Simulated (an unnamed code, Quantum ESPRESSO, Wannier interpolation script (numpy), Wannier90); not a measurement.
# Spin Hall response of AgPt, part 2 of 3

How well does AgPt turn a charge current into a spin current?

Quantum ESPRESSO and Wannier90; PBE, plane waves, spinors with spin–orbit coupling; Wannier interpolation.

So far. Step 2 (Self-consistent run): The run, held to time reversal, converged; its Fermi energy lies at 20.01 eV on this program's zero.

## Step 7: Check of the interpolation

Level of this step: PBE plane-wave DFT on spinors with spin-orbit coupling, PseudoDojo norm-conserving fully relativistic potentials; Wannier interpolation (Wannier90).

Before any sum the model is held against the path.

The input, w.win:

```
(the same file with)
geninterp = true
```

Launch:

```sh
$ OMP_NUM_THREADS=1 postw90.x w > geninterp.out
```

Output:

```text
[excerpt: banners, tables of k-points and intermediate centres left out]
                                    SYSTEM
                                    ------
                              Lattice Vectors (Ang)
                    a_1     2.783047   0.000000   0.000000
                    a_2    -1.391523   2.410189   0.000000
                    a_3     0.000000   0.000000   4.795107
                   Unit Cell Volume:      32.16399  (Ang^3)
                        Reciprocal-Space Vectors (Ang^-1)
                    b_1     2.257664   1.303463  -0.000000
                    b_2     0.000000   2.606926   0.000000
                    b_3     0.000000  -0.000000   1.310333
 *----------------------------------------------------------------------------*
 |   Site       Fractional Coordinate          Cartesian Coordinate (Ang)     |
 +----------------------------------------------------------------------------+
 | ag   1   0.00000   0.00000   0.50000   |    0.00000   0.00000   2.39755    |
 | pt   1   0.66667   0.33333   0.00000   |    1.39152   0.80340   0.00000    |
 *----------------------------------------------------------------------------*
 *-------------------------------- POSTW90 -----------------------------------*
 |  Number of Wannier Functions               :                36             |
 |  Number of electrons per state             :                 1             |
 |  Scissor shift applied to conduction bands :             0.000             |
 |  Number of valence bands                   :       not defined             |
 |  Fermi energy (eV)                         :             0.000             |
 |  Output verbosity (1=low, 5=high)          :                 1             |
 |  Timing Level (1=low, 5=high)              :                 1             |
[... cut ...]
 *----------------------------------------------------------------------------*
 *----------------------------------------------------------------------------*
 *------------------------Generic Band Interpolation--------------------------*
 |  Compute Properties at given k-points      :                 T             |
 |  Calculate band gradients                  :                 F             |
 |  Write data into a single file             :                 T             |
 *----------------------------------------------------------------------------*
 *---------------------------------- K-MESH ----------------------------------*
 +----------------------------------------------------------------------------+
 |                    Distance to Nearest-Neighbour Shells                    |
 |                    ------------------------------------                    |
 |          Shell             Distance (Ang^-1)          Multiplicity         |
 |          -----             -----------------          ------------         |
 +----------------------------------------------------------------------------+
 | The b-vectors are chosen automatically                                     |
 | The following shells are used:                       1,  2                 |
 +----------------------------------------------------------------------------+
 |                        Shell   # Nearest-Neighbours                        |
 |                        -----   --------------------                        |
 |                          1               6                                 |
 |                          2               2                                 |
 +----------------------------------------------------------------------------+
 | Completeness relation is fully satisfied [Eq. (B1), PRB 56, 12847 (1997)]  |
 +----------------------------------------------------------------------------+
 |                  b_k Vectors (Ang^-1) and Weights (Ang^2)                  |
 |                  ----------------------------------------                  |
 |            No.         b_k(x)      b_k(y)      b_k(z)        w_b           |
 |            ---        --------------------------------     --------        |
 +----------------------------------------------------------------------------+
 |                           b_k Directions (Ang^-1)                          |
 |                           -----------------------                          |
 |            No.           x           y           z                         |
 |            ---        --------------------------------                     |
 +----------------------------------------------------------------------------+
 Reading restart information from file w.chk :
 written on   at 22:14:34 ... done
 *---------------------------------------------------------------------------*
 |                      Generic Band Interpolation routines                  |
 *---------------------------------------------------------------------------*
 |                                All done.                                  |
 *---------------------------------------------------------------------------*
 *===========================================================================*
 *===========================================================================*
 All done: postw90 exiting
```

Hardware: 1 MPI rank of Arm Neoverse N1, shared host.

Wannier model against the run's bands. The electronic bands at the labelled points (eV, zero at the Fermi level; # counts the bands kept):

```csv
point,#19,#20,#21,#22,#23,#24,#25,#26
Γ,-0.95,-0.95,-0.61,-0.61,-0.26,-0.26,4.38,4.38
halfway,-1.43,-1.43,-0.61,-0.60,4.33,4.33,4.56,4.57
M,0.55,0.55,1.09,1.09,3.52,3.52,7.30,7.30
halfway,-0.97,-0.81,2.64,2.88,3.81,4.04,7.90,8.29
K,-1.23,-1.20,4.02,4.06,5.19,5.22,5.70,5.80
halfway,-0.96,-0.89,-0.59,-0.52,4.77,4.78,5.47,5.51
Γ,-0.95,-0.95,-0.61,-0.61,-0.26,-0.26,4.38,4.38
halfway,-2.31,-2.31,-0.87,-0.87,-0.31,-0.26,7.33,7.33
A,-2.17,-2.17,-0.91,-0.91,-0.33,-0.32,12.73,12.78
halfway,-1.35,-1.35,-0.86,-0.86,-0.37,-0.37,12.83,12.86
L,0.54,0.54,1.03,1.03,1.49,1.50,6.10,6.11
```

The same for DFT:

```csv
point,#19,#20,#21,#22,#23,#24,#25,#26
Γ,-0.95,-0.95,-0.61,-0.61,-0.26,-0.26,4.30,4.30
M,0.55,0.55,1.09,1.09,3.42,3.42,7.01,7.01
K,-1.23,-1.20,3.91,3.95,4.76,4.83,4.96,5.01
Γ,-0.95,-0.95,-0.61,-0.61,-0.26,-0.26,4.30,4.30
A,-2.17,-2.17,-0.91,-0.91,-0.32,-0.32,10.69,10.69
L,0.54,0.54,1.07,1.07,1.52,1.52,5.84,5.84
```

Numbers from this step:

```
miss along the path near the Fermi energy, r.m.s.  : 0.0155 eV
miss along the path near the Fermi energy, largest : 0.0676 eV
```

## Step 8: Sums over the zone

Now the model is summed over the zone. Several meshes show the convergence; the finer ones use the symmetry of the state to skip equivalent points.

A script takes Wannier90's subspace and gauge as they are, with no iterations of its own, and reads the exact spin matrices. Pairs of states closer than 0.02 eV are damped in the spin and orbital sums (the key broadening serves the optics alone). Meshes are rounded to multiples of the Wannier mesh, and the results are averaged over the point group, which imposes its zeros and equalities. The key l_leaves_out drops the listed p shells from the orbital operator. 

The input, berry.in:

```
seed = w
model = wannier90
reduce_mesh = true
fermi_energy = 20.01281
temperature = 300
threads = 2
electrons = 21
meshes = 24 24 12  48 48 24  72 72 36
outer_window = 11.05 60.57
frozen_window = 11.05 23.01
l_leaves_out = 2 5  # p shells of the metals
broadening = 0.1
plane = -0.5 -0.5 -0.0  1 0 0  0 1 0
plane_points = 61
node_window = 0.2
node_mesh = 14
```

Launch:

```sh
$ python berry.py berry.in
```

Output:

```text
Wannier interpolation of Berry-phase quantities

 bands 74, functions 36, k-points 108 (6 6 3), neighbours 8
 states in the outer window: 66 to 72; frozen: 20 to 24
 subspace: Omega_I = 26.8909 A^2 [...]; least singular value of the projections 1.36e-01; [...]; share on the trial orbitals 0.9925
 total spread 34.3695 A^2
   n      centre (A)                     spread (A^2)
   1   -0.6829   -0.3181    2.2707     1.0882
   2   -0.6822   -0.3206    2.2706     1.0882
   3   -0.0041   -0.2913    2.8060     0.9546
   4   -0.0044   -0.2898    2.8036     0.9545
   5    0.6750   -0.3403    2.2691     1.0809
   6    0.6743   -0.3426    2.2695     1.0808
[...]
sums are averaged over 24 operations of the point group (12 with time reversal)
 Fermi level of the model for 21 electrons at 300 K: 20.0234 eV (+11 meV from the typed one)
 model ready after 15 s

 anomalous Hall conductivity at the Fermi level (S/cm)
   mesh            T = 0: yz          zx          xy    |  T: yz          zx          xy       seconds   points summed
   24   24   12          0.0         0.0         0.0  |         0.0         0.0         0.0      18.3      6912
   48   48   24          0.0         0.0         0.0  |         0.0         0.0         0.0      14.8      5400
   72   72   36          0.0         0.0         0.0  |         0.0         0.0         0.0      38.9     14364
 mesh 24 24 12: spin Hall z:xy x:yz y:zx    1000.0     841.7    1097.1; orbital    1722.2      57.9     843.0; Nernst   0.000   0.000   0.000
 mesh 48 48 24: spin Hall z:xy x:yz y:zx    1209.3     867.8    1080.2; orbital    1760.6      54.2     824.4; Nernst   0.000   0.000   0.000
 mesh 72 72 36: spin Hall z:xy x:yz y:zx    1103.2     919.7    1094.4; orbital    1701.0      68.8     817.6; Nernst   0.000   0.000   0.000
 largest part removed by the averaging on the shifted mesh 24 24 12 (noise of model and mesh): ahc 8, shc 403, ohc 62

 at the Fermi level, T = 300 K: states below 20.997, density of states 0.909 /eV a cell
[...]
plasma energies xx yy zz (eV):    6.886    6.886    4.756
[...]
spin Hall conductivity ((hbar/e) S/cm); rows current, columns field
   x         0.0        0.0        0.0
             0.0        0.0      919.7
             0.0    -1094.4        0.0
   y         0.0        0.0     -919.7
             0.0        0.0        0.0
          1094.4        0.0        0.0
   z         0.0     1103.2        0.0
         -1103.2        0.0        0.0
             0.0        0.0        0.0
 orbital (atom-centred) Hall conductivity ((hbar/e) S/cm); rows current, columns field
   x         0.0        0.0        0.0
             0.0        0.0       68.8
             0.0     -817.6        0.0
   y         0.0        0.0      -68.8
             0.0        0.0        0.0
           817.6        0.0        0.0
   z         0.0     1701.0        0.0
         -1701.0        0.0        0.0
             0.0        0.0        0.0
[...]
curvature map on 61 x 61 points: largest |Omega| x y z (A^2)        0.5        0.6       15.2

 touching points of neighbouring bands within 0.2 eV: 5 found (4 s; the search isn't exhaustive)
    k (fractional)              lower band  E-EF (eV)  Chern number
   0.2578   0.1336   0.0005       21       0.132 line or unresolved
  -0.1880   0.3746  -0.0046       21      -0.072 line or unresolved
   0.3689  -0.0013  -0.0015       21       0.005 line or unresolved
   0.3333  -0.3217   0.4940       23      -0.053 line or unresolved
  -0.3051   0.3100   0.4941       23      -0.168 line or unresolved

 done after 102 s
```

Run time: 1.7 min. Hardware: 2 threads; peak memory 0.49 GiB.

The model follows the run's bands within 1.5 eV of the Fermi energy to 16 meV r.m.s. and 68 meV at worst, inside the 50 and 400 meV that were set as limits.

On the meshes from coarse to fine the spin Hall component z:xy at 300 K reads 1000, 1209 and 1103 (hbar/e) S/cm. The last step changes it by about 10 %.

T = 300 K, mesh [72, 72, 36]. Table of spin Hall conductivity by shift of the Fermi energy, zero at the neutral filling; values in (hbar/e) S/cm:

```csv
shift of the Fermi energy (eV),z:xy,x:yz,y:zx
-1.50,-262,-380,278
-1.40,18.2,-72.7,319
-1.30,423,321,471
-1.20,753,878,303
-1.10,771,1513,62.8
-1.00,187,823,29.8
-0.90,-298,369,457
-0.80,-134,615,673
-0.65,724,946,632
-0.55,987,953,621
-0.45,1110,1032,595
-0.35,1315,1100,747
-0.25,1203,1141,903
-0.15,1160,988,1019
-0.05,1114,1002,1078
0.00,1103,920,1094
0.05,927,931,1122
0.15,1001,850,1070
0.25,859,883,1077
0.35,965,804,1002
0.45,902,757,966
0.55,1074,684,828
0.65,728,606,641
0.80,358,490,565
0.90,180,409,526
1.00,54.9,360,468
1.10,-64,295,501
1.20,-76.4,210,463
1.30,-129,196,413
1.40,-118,141,386
1.50,-142,97.7,353
```

Sign(Ω) log10(1 + |Ω|/Å²), Ω along z of the filled states over k along [1.0, 0.0, 0.0] and k along [0.0, 1.0, 0.0].

Ten even steps from '_' (-0.48) to '@' (0.50), each cell a mean:
```
==++**####%%%%%%%%%%######++++====::::..............::..++==
==::%%##==****########**++##%%==**::::::..................--
....::++--::----====----::::==::::::::....::::::::::::......
..--++**==++++++++++++++++++++++**++::......::::::::::......
..::==##====++++++++++++++++++====**==::......::::::::......
....--**========++++++**++++++======++==::........::::......
....--**==========++++******++==========++::................
..::--**====--------==**####++==------====++==::............
::--==##====------::::==##@@**--::------====++++--::::::..::
::::++##======----::::..::@@@@..__..::--========**++--..++--
==....++============--::____++..__::--============**--__====
++++@@**--==++++++++++**##@@%%==@@@@##**++++++++++++==%%##==
**==##**----==++++++****##@@%%____##%%##****++++++++::==##**
########**++====++++++****##**::__::++##******++++++::++**##
%%%%##%%%%%%##++==++++++****++==::::--==++****++++++--**##%%
%%%%####%%%%%%%%**====++++++++==--------==++++++++++--**%%%%
%%%%########%%%%%%##====++++++====------======++++++--**##%%
%%%%##########%%%%%%##++--==++====================++::++##%%
%%%%############%%%%%%**==::========================::==**%%
##%%####################**####++******++++++++******==##%%##
**######%%%%%%%%%%%%######--++..::==--::::::::::--==::..##++
++==%%##%%%%%%%%%%%%%%####++++==--::::............::::::==++
```
Columns: k along [1.0, 0.0, 0.0] from -0.5 to 0.5; rows upwards: k along [0.0, 1.0, 0.0] from -0.5 to 0.5.

Touching points found near the Fermi energy:

```csv
k1,k2,k3,lower band of the model,E - EF (eV),Chern number (0: line or unresolved)
0.2578,0.1336,5.00e-4,21,0.132,0
-0.188,0.3746,-0.0046,21,-0.072,0
0.3689,-0.0013,-0.0015,21,0.005,0
0.3333,-0.3217,0.494,23,-0.053,0
-0.3051,0.31,0.4941,23,-0.168,0
```

(Continued in part 3 of 3.)

[Logs and program files are shortened in this print: banners, set-up blocks, solver, clock and traceback lines can be left out without a mark of their own.]

[Logs are printed without paths, hosts, clocks, repeated set-up lines and the standing remarks that a program may print on its own settings, such as how far it seeks lower states.]

[Hosts, paths, dates, database ids (printed as entryN), source tags and the programs' standing remarks are cut or masked in the printed files.]

[Where a cell is said to come from a database of computed structures, the database is the Materials Project.]

[Lattice constants of own cells that a recipe calls measured were typed without a cited source.]

[This study's Quantum ESPRESSO runs used version 7.5.]
